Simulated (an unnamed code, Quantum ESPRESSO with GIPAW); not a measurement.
# Shieldings and field gradients in KCaF3

What would the 19F NMR spectrum of KCaF3 look like, and which site gives which line?

Calculated with Quantum ESPRESSO with GIPAW 8.0dev (patched build); DFT, PBEsol, plane-wave PAW (pslibrary 1.0.0 recipes), scalar-relativistic, GIPAW; a patched development version of the program.

Most raw output is cut from this account.

### 1. Set-up

It takes space group Pnma (No. 62, orthorhombic). Conventional cell: a = 6.221 Å, b = 8.716 Å, c = 6.128 Å, α = 90.00°, β = 90.00°, γ = 90.00°. Nearest to Ca lie 6 F at 2.24 to 2.25 Å. Nearest to K lie 8 F at 2.65 to 3.06 Å. Nearest to F lie 2 Ca at 2.24 Å and 2 K at 2.65 to 2.74 Å. Nearest to F lie 2 Ca at 2.25 Å and 3 K at 2.66 to 3.06 Å. Farther neighbours and most contacts between anions are not listed.

The cell is a computed entry of the Materials Project; it need not be the form that is stable at ambient conditions.

A relaxation of the atoms beforehand (Quantum ESPRESSO with GIPAW) moved none by more than 0.003 Å.

### 2. Self-consistent run

GIPAW is a response on top of the ground state, so the wavefunctions come first. Their errors pass straight into the induced current, hence the tight threshold. No empty states are asked for: the response is solved without them. The mesh has a spacing of 0.37 Å⁻¹ at most. The PAW files were made with ld1.x from the pslibrary 1.0.0 recipes, with GIPAW reconstruction switched on (the recipe of F slightly mended, as the packaged one fails to give a sound file).

File scf.in:

```
&control
  calculation = 'scf'
  prefix = 'x'
  outdir = './tmp/'
  pseudo_dir = './'
/
&system
  ibrav = 0
  nat = 20
  ntyp = 3
  ecutwfc = 55
  ecutrho = 330
  nbnd = 80
/
&electrons
  conv_thr = 1.0d-10
  mixing_beta = 0.7
  electron_maxstep = 100
/
ATOMIC_SPECIES
  Ca 40.078 Ca.pbesol-spn-kjpaw_psl.1.0.0-gipaw.UPF
  K 39.098 K.pbesol-spn-kjpaw_psl.1.0.0-gipaw.UPF
  F 18.998 F.pbesol-n-kjpaw_psl.1.0.0-gipaw.UPF
CELL_PARAMETERS angstrom
  6.22062595 0.00000000 0.00000000
  0.00000000 8.71579992 0.00000000
  0.00000000 0.00000000 6.12777352
ATOMIC_POSITIONS crystal
  Ca 0.00000000 0.50000000 0.00000000
  Ca 0.50000000 0.50000000 0.50000000
  Ca 0.50000000 0.00000000 0.50000000
  Ca 0.00000000 0.00000000 0.00000000
  K 0.96031085 0.75000000 0.50881232
  K 0.53968915 0.25000000 0.00881232
  K 0.46031085 0.75000000 0.99118768
  K 0.03968915 0.25000000 0.49118768
  F 0.02853800 0.75000000 0.08165875
  F 0.47146200 0.25000000 0.58165875
  F 0.52853800 0.75000000 0.41834125
  F 0.97146200 0.25000000 0.91834125
  F 0.29194532 0.04299857 0.20674961
  F 0.20805468 0.95700143 0.70674961
  F 0.79194532 0.45700143 0.29325039
  F 0.70805468 0.54299857 0.79325039
  F 0.70805468 0.95700143 0.79325039
  F 0.79194532 0.04299857 0.29325039
  F 0.20805468 0.54299857 0.70674961
  F 0.29194532 0.45700143 0.20674961
K_POINTS automatic
  3 2 3 1 1 1
```

Launch:

```
$ mpirun -np 4 pw.x -nk 4 -in scf.in > scf.out
```

It converged in 17 cycles to an estimated accuracy of 3e-12 Ry, on 4 irreducible k-points.

### 3. Shieldings

The job finds the current that a weak uniform field induces (applied as a long wave, q_gipaw) and the field that this current makes at each nucleus. On atoms with p or d valence electrons much of the paramagnetic part arises close to the nucleus, where the PAW partial waves rebuild the true states. pawproj makes the reconstruction use the PAW data sets' own projectors.

File nmr.in:

```
&inputgipaw
  job = 'nmr'
  prefix = 'x'
  tmp_dir = './tmp/'
  restart_mode = 'from_scratch'
  verbosity = 'low'
  q_gipaw = 0.01
  spline_ps = .true.
  conv_threshold = 1.0d-11
  use_nmr_macroscopic_shape = .false.
  pawproj(1) = .true.
  pawproj(2) = .true.
  pawproj(3) = .true.
/
```

Launch:

```
$ mpirun -np 4 gipaw.x -in nmr.in > nmr.out
```

The f-sum rule is met to 0.032 of 154.3 (0.02 %). Converged shieldings require that this miss be small, but a small miss does not prove them.

From the symmetric part of each tensor, with principal values σ11 ≤ σ22 ≤ σ33: σ_iso is their mean, the span is σ33 − σ11 and the skew 3(σ_iso − σ22)/span. (gipaw.x prints an anisotropy in another convention.)

```tsv
site	atom no.	atoms in cell	σ_iso (ppm)	span (ppm)	skew
Ca	1	4	1083	13	-0.21
K	5	4	1196.2	19.3	0.72
F(1)	9	4	222.0	185.8	0.72
F(2)	13	8	227.0	192.5	0.72
```

The macroscopic shape term is switched off. For a spherical sample the valence susceptibility of this run would add about 8 ppm to every site, a rough estimate, since the susceptibility converges slowly and lacks part of the PAW terms. Differences within the crystal don't depend on it, but shieldings of different compounds can't be compared to better than a few ppm without it.

In this run the largest span is that of F(2) (site symmetry 1), with principal values 153.9, 180.7 and 346.5 ppm.

How the isotropic values are made up (ppm). The core part is that of the free atom's core; bare is the current of the smooth valence states; the last two are what the PAW spheres add to the diamagnetic and the paramagnetic current:

```tsv
site	core	bare	reconstruction, dia	reconstruction, para
Ca	1264.0	99.9	-3.4	-277.5
K	1192.4	121.1	-3.5	-113.8
F(1)	305.8	76.6	43.1	-203.5
F(2)	305.8	77.5	43.1	-199.4
```

### 4. Field gradients

43Ca and 39K have a quadrupole moment, which couples to the field gradient and broadens the lines. The gradient is a property of the ground-state density and needs no response; it is taken from a second code that counts the whole PAW charge. C_Q = eQV_zz/h, with Q = -0.0408 barn for 43Ca, 0.0603 barn for 39K.

This step: DFT, PBEsol, plane-wave PAW, default files (PAW set soft_2), scalar-relativistic, field gradients (unnamed code), on the same atoms.

File input.yaml:

```yaml
crystal:
  lattice:
    - [6.22062595, 0.0, 0.0]
    - [0.0, 8.71579992, 0.0]
    - [0.0, 0.0, 6.12777352]
  atoms:
    - { symbol: Ca, position: [0.0, 0.5, 0.0] }
    - { symbol: Ca, position: [0.5, 0.5, 0.5] }
    - { symbol: Ca, position: [0.5, 0.0, 0.5] }
    - { symbol: Ca, position: [0.0, 0.0, 0.0] }
    - { symbol: K, position: [0.96031085, 0.75, 0.50881232] }
    - { symbol: K, position: [0.53968915, 0.25, 0.00881232] }
    - { symbol: K, position: [0.46031085, 0.75, 0.99118768] }
    - { symbol: K, position: [0.03968915, 0.25, 0.49118768] }
    - { symbol: F, position: [0.028538, 0.75, 0.08165875] }
    - { symbol: F, position: [0.471462, 0.25, 0.58165875] }
    - { symbol: F, position: [0.528538, 0.75, 0.41834125] }
    - { symbol: F, position: [0.971462, 0.25, 0.91834125] }
    - { symbol: F, position: [0.29194532, 0.04299857, 0.20674961] }
    - { symbol: F, position: [0.20805468, 0.95700143, 0.70674961] }
    - { symbol: F, position: [0.79194532, 0.45700143, 0.29325039] }
    - { symbol: F, position: [0.70805468, 0.54299857, 0.79325039] }
    - { symbol: F, position: [0.70805468, 0.95700143, 0.79325039] }
    - { symbol: F, position: [0.79194532, 0.04299857, 0.29325039] }
    - { symbol: F, position: [0.20805468, 0.54299857, 0.70674961] }
    - { symbol: F, position: [0.29194532, 0.45700143, 0.20674961] }
kpoints:
  mp_grid: { grid: [3, 2, 3] }
scf:
  occupations: { method: fixed }
hamiltonian:
  xc: pbesol
  pseudopotentials: { kind: paw, frozen_core: stored }
output:
  forces: false
  stress: false
  efg: { quadrupole_moments_barn: { Ca: -0.0408, K: 0.0603 } }
```

Launch:

```
$ dft run input.yaml --threads 4 --pin off --max-ram 16384MiB --backend cpu --events-out ev --progress --plain --runs-dir out
```

Run time: 7.1 s. Hardware: 4 threads; peak memory 0.96 GiB.

Among nuclei of half-integer spin the second-order effect is largest for 39K on K (spin 3/2, C_Q -1.58 MHz): at 9.4 T it moves the centre of gravity of the MAS line by -184 ppm from δ_iso, and by a quarter of that at twice the field, by δ_Q = −(3/40)(C_Q/ν0)²(1 + η²/3)[I(I+1) − 3/4]/[I²(2I−1)²] × 10⁶ ppm with ν0 = 18.7 MHz.

### 5. Sites, surroundings and shifts

A shielding is counted from the bare nucleus and a shift from a reference compound, with the opposite sign. A fitted line does better than one reference, as its slope takes up part of the functional's error.

To turn shieldings into shifts, lines fitted to measured solids are used. 19F bound to cations with low empty d or f shells (Ca, Sc, Ti, La and kin; for O also their heavier kin), which semilocal functionals deshield too much: δ = (44.2 − σ) / 1.409, zero at CFCl3, fitted to 5 measured values, from CaF2, LaF3 and ScF3, with a scatter of 5.3 ppm r.m.s., on σ without the shape term; 43Ca: δ = (1116 − σ) / 1.218, zero at aqueous Ca2+, fitted to 5 measured values, from CaCl2, CaCrO4, Ca(OH)2, CaSO4·2H2O and CaO, with a scatter of 6.0 ppm r.m.s., with σ taken with the shape term of a sphere (7.7 ppm here). Kinds of site that fitted badly were split off after the misses were seen, so the scatter is that of the points kept.

Covalently bonded atoms count as neighbours within 1.18 times the sum of their radii. Otherwise a cation's neighbours lie within 1.2 times its shortest bond (1.3 for large cations, each anion's radius taken off where they differ), and an anion's are the cations that count it.

```tsv
site	atom no.	atoms in cell	surroundings	bonds (Å)	δ_iso (ppm)	C_Q (MHz)	η_Q
Ca	1	4	CaF6	2.245	21	-0.40	0.44
K	5	4	KF8	2.65 to 3.06	-	-1.58	0.33
F(1)	9	4	bound to Ca2K2	2.24 to 2.74	-126.1	-	-
F(2)	13	8	bound to Ca2K3	2.25 to 3.06	-129.7	-	-
```

By surroundings the F shifts are 5-coordinate: -129.7; 4-coordinate: -126.1 ppm.

Simulated spectrum: 19F MAS at 25 kHz, 9.4 T (376.7 MHz), lines broadened by 2 ppm; rigid lattice, with dipolar and J couplings left out. Its lines over 1.5 % of the strongest:

```tsv
δ (ppm)	area
-59.8	0.07
-63.3	0.14
-126.1	0.51
-129.7	1.00
-192.5	0.05
-196.1	0.10
-262.4	0.03
```

Spinning sidebands lie 66.4 ppm apart.

At this broadening the 2 isotropic lines are resolved; in a real sample the residual dipolar coupling among these abundant spins may hide that.

Simulated spectrum: 43Ca static powder, 9.4 T (27.0 MHz), central transition to second order, lines broadened by 3 ppm; rigid lattice, with dipolar and J couplings and satellite transitions left out.

δ (ppm), intensity and a bar:
```
     38.9       0.00 
     37.8       0.00 
     36.7       0.00 
     35.6       0.00 
     34.6       0.00 
     33.5       0.01 
     32.4       0.01 
     31.4       0.01 
     30.3       0.01 
     29.2       0.02 #
     28.1       0.04 #
     27.0       0.10 ###
     25.9       0.19 ######
     24.8       0.28 ########
     23.8       0.38 ###########
     22.7       0.56 #################
     21.6       0.83 #########################
     20.6       0.99 ##############################
     20.3       1.00 ##############################
     19.5       0.97 #############################
     18.4       0.87 ##########################
     17.4       0.74 ######################
     16.3       0.50 ###############
     15.2       0.23 #######
     14.1       0.08 ###
     13.1       0.04 #
     12.0       0.02 #
     10.9       0.02 
      9.9       0.01 
      8.8       0.01 
      7.7       0.01 
      6.7       0.01 
      5.6       0.00 
      4.5       0.00 
      3.5       0.00
```

Most prominent maxima (ppm: height): 20.3: 1.00.

### 6. What came out

```json
{
  "19F shift": "-126.1, -129.7 ppm",
  "43Ca shift": "21 ppm",
  "43Ca size of C_Q": "0.40 MHz",
  "39K shielding without shape term": "1196.2 ppm",
  "39K size of C_Q": "1.58 MHz"
}
```

**Reading.** 19F has 2 sites, in the ratio 1:2: F(1) (bound to Ca2K2) at a shift of -126.1 and F(2) (bound to Ca2K3) at a shift of -129.7 ppm. The closest two lie 3.6 ppm apart, less than the scatter of the reference line; errors within one crystal cancel in part, but their order is not certain. 43Ca has one site (CaF6), with isotropic shift 21 ppm and C_Q -0.40 MHz. No sound run at another cutoff or mesh is at hand, so convergence rests on the f-sum rule and on experience with these files. Semilocal functionals place the empty 3d states of Ca too low, which is known to deshield neighbouring F too much. This build of gipaw.x prints that it is not audited and that its numbers are no references by themselves. It also reports spline_ps as false although the input sets it; why was not traced. The field gradients use PAW files made for PBE.

[Logs are printed without paths, hosts, clocks, repeated set-up lines and the standing remarks that a program may print on its own settings, such as how far it seeks lower states.]

[Hosts, paths, dates, database ids (printed as entryN), source tags and the programs' standing remarks are cut or masked in the printed files.]

[Where no reference line passes its bar on scatter, no shift is given, so a measured shift of this compound may stand uncompared.]
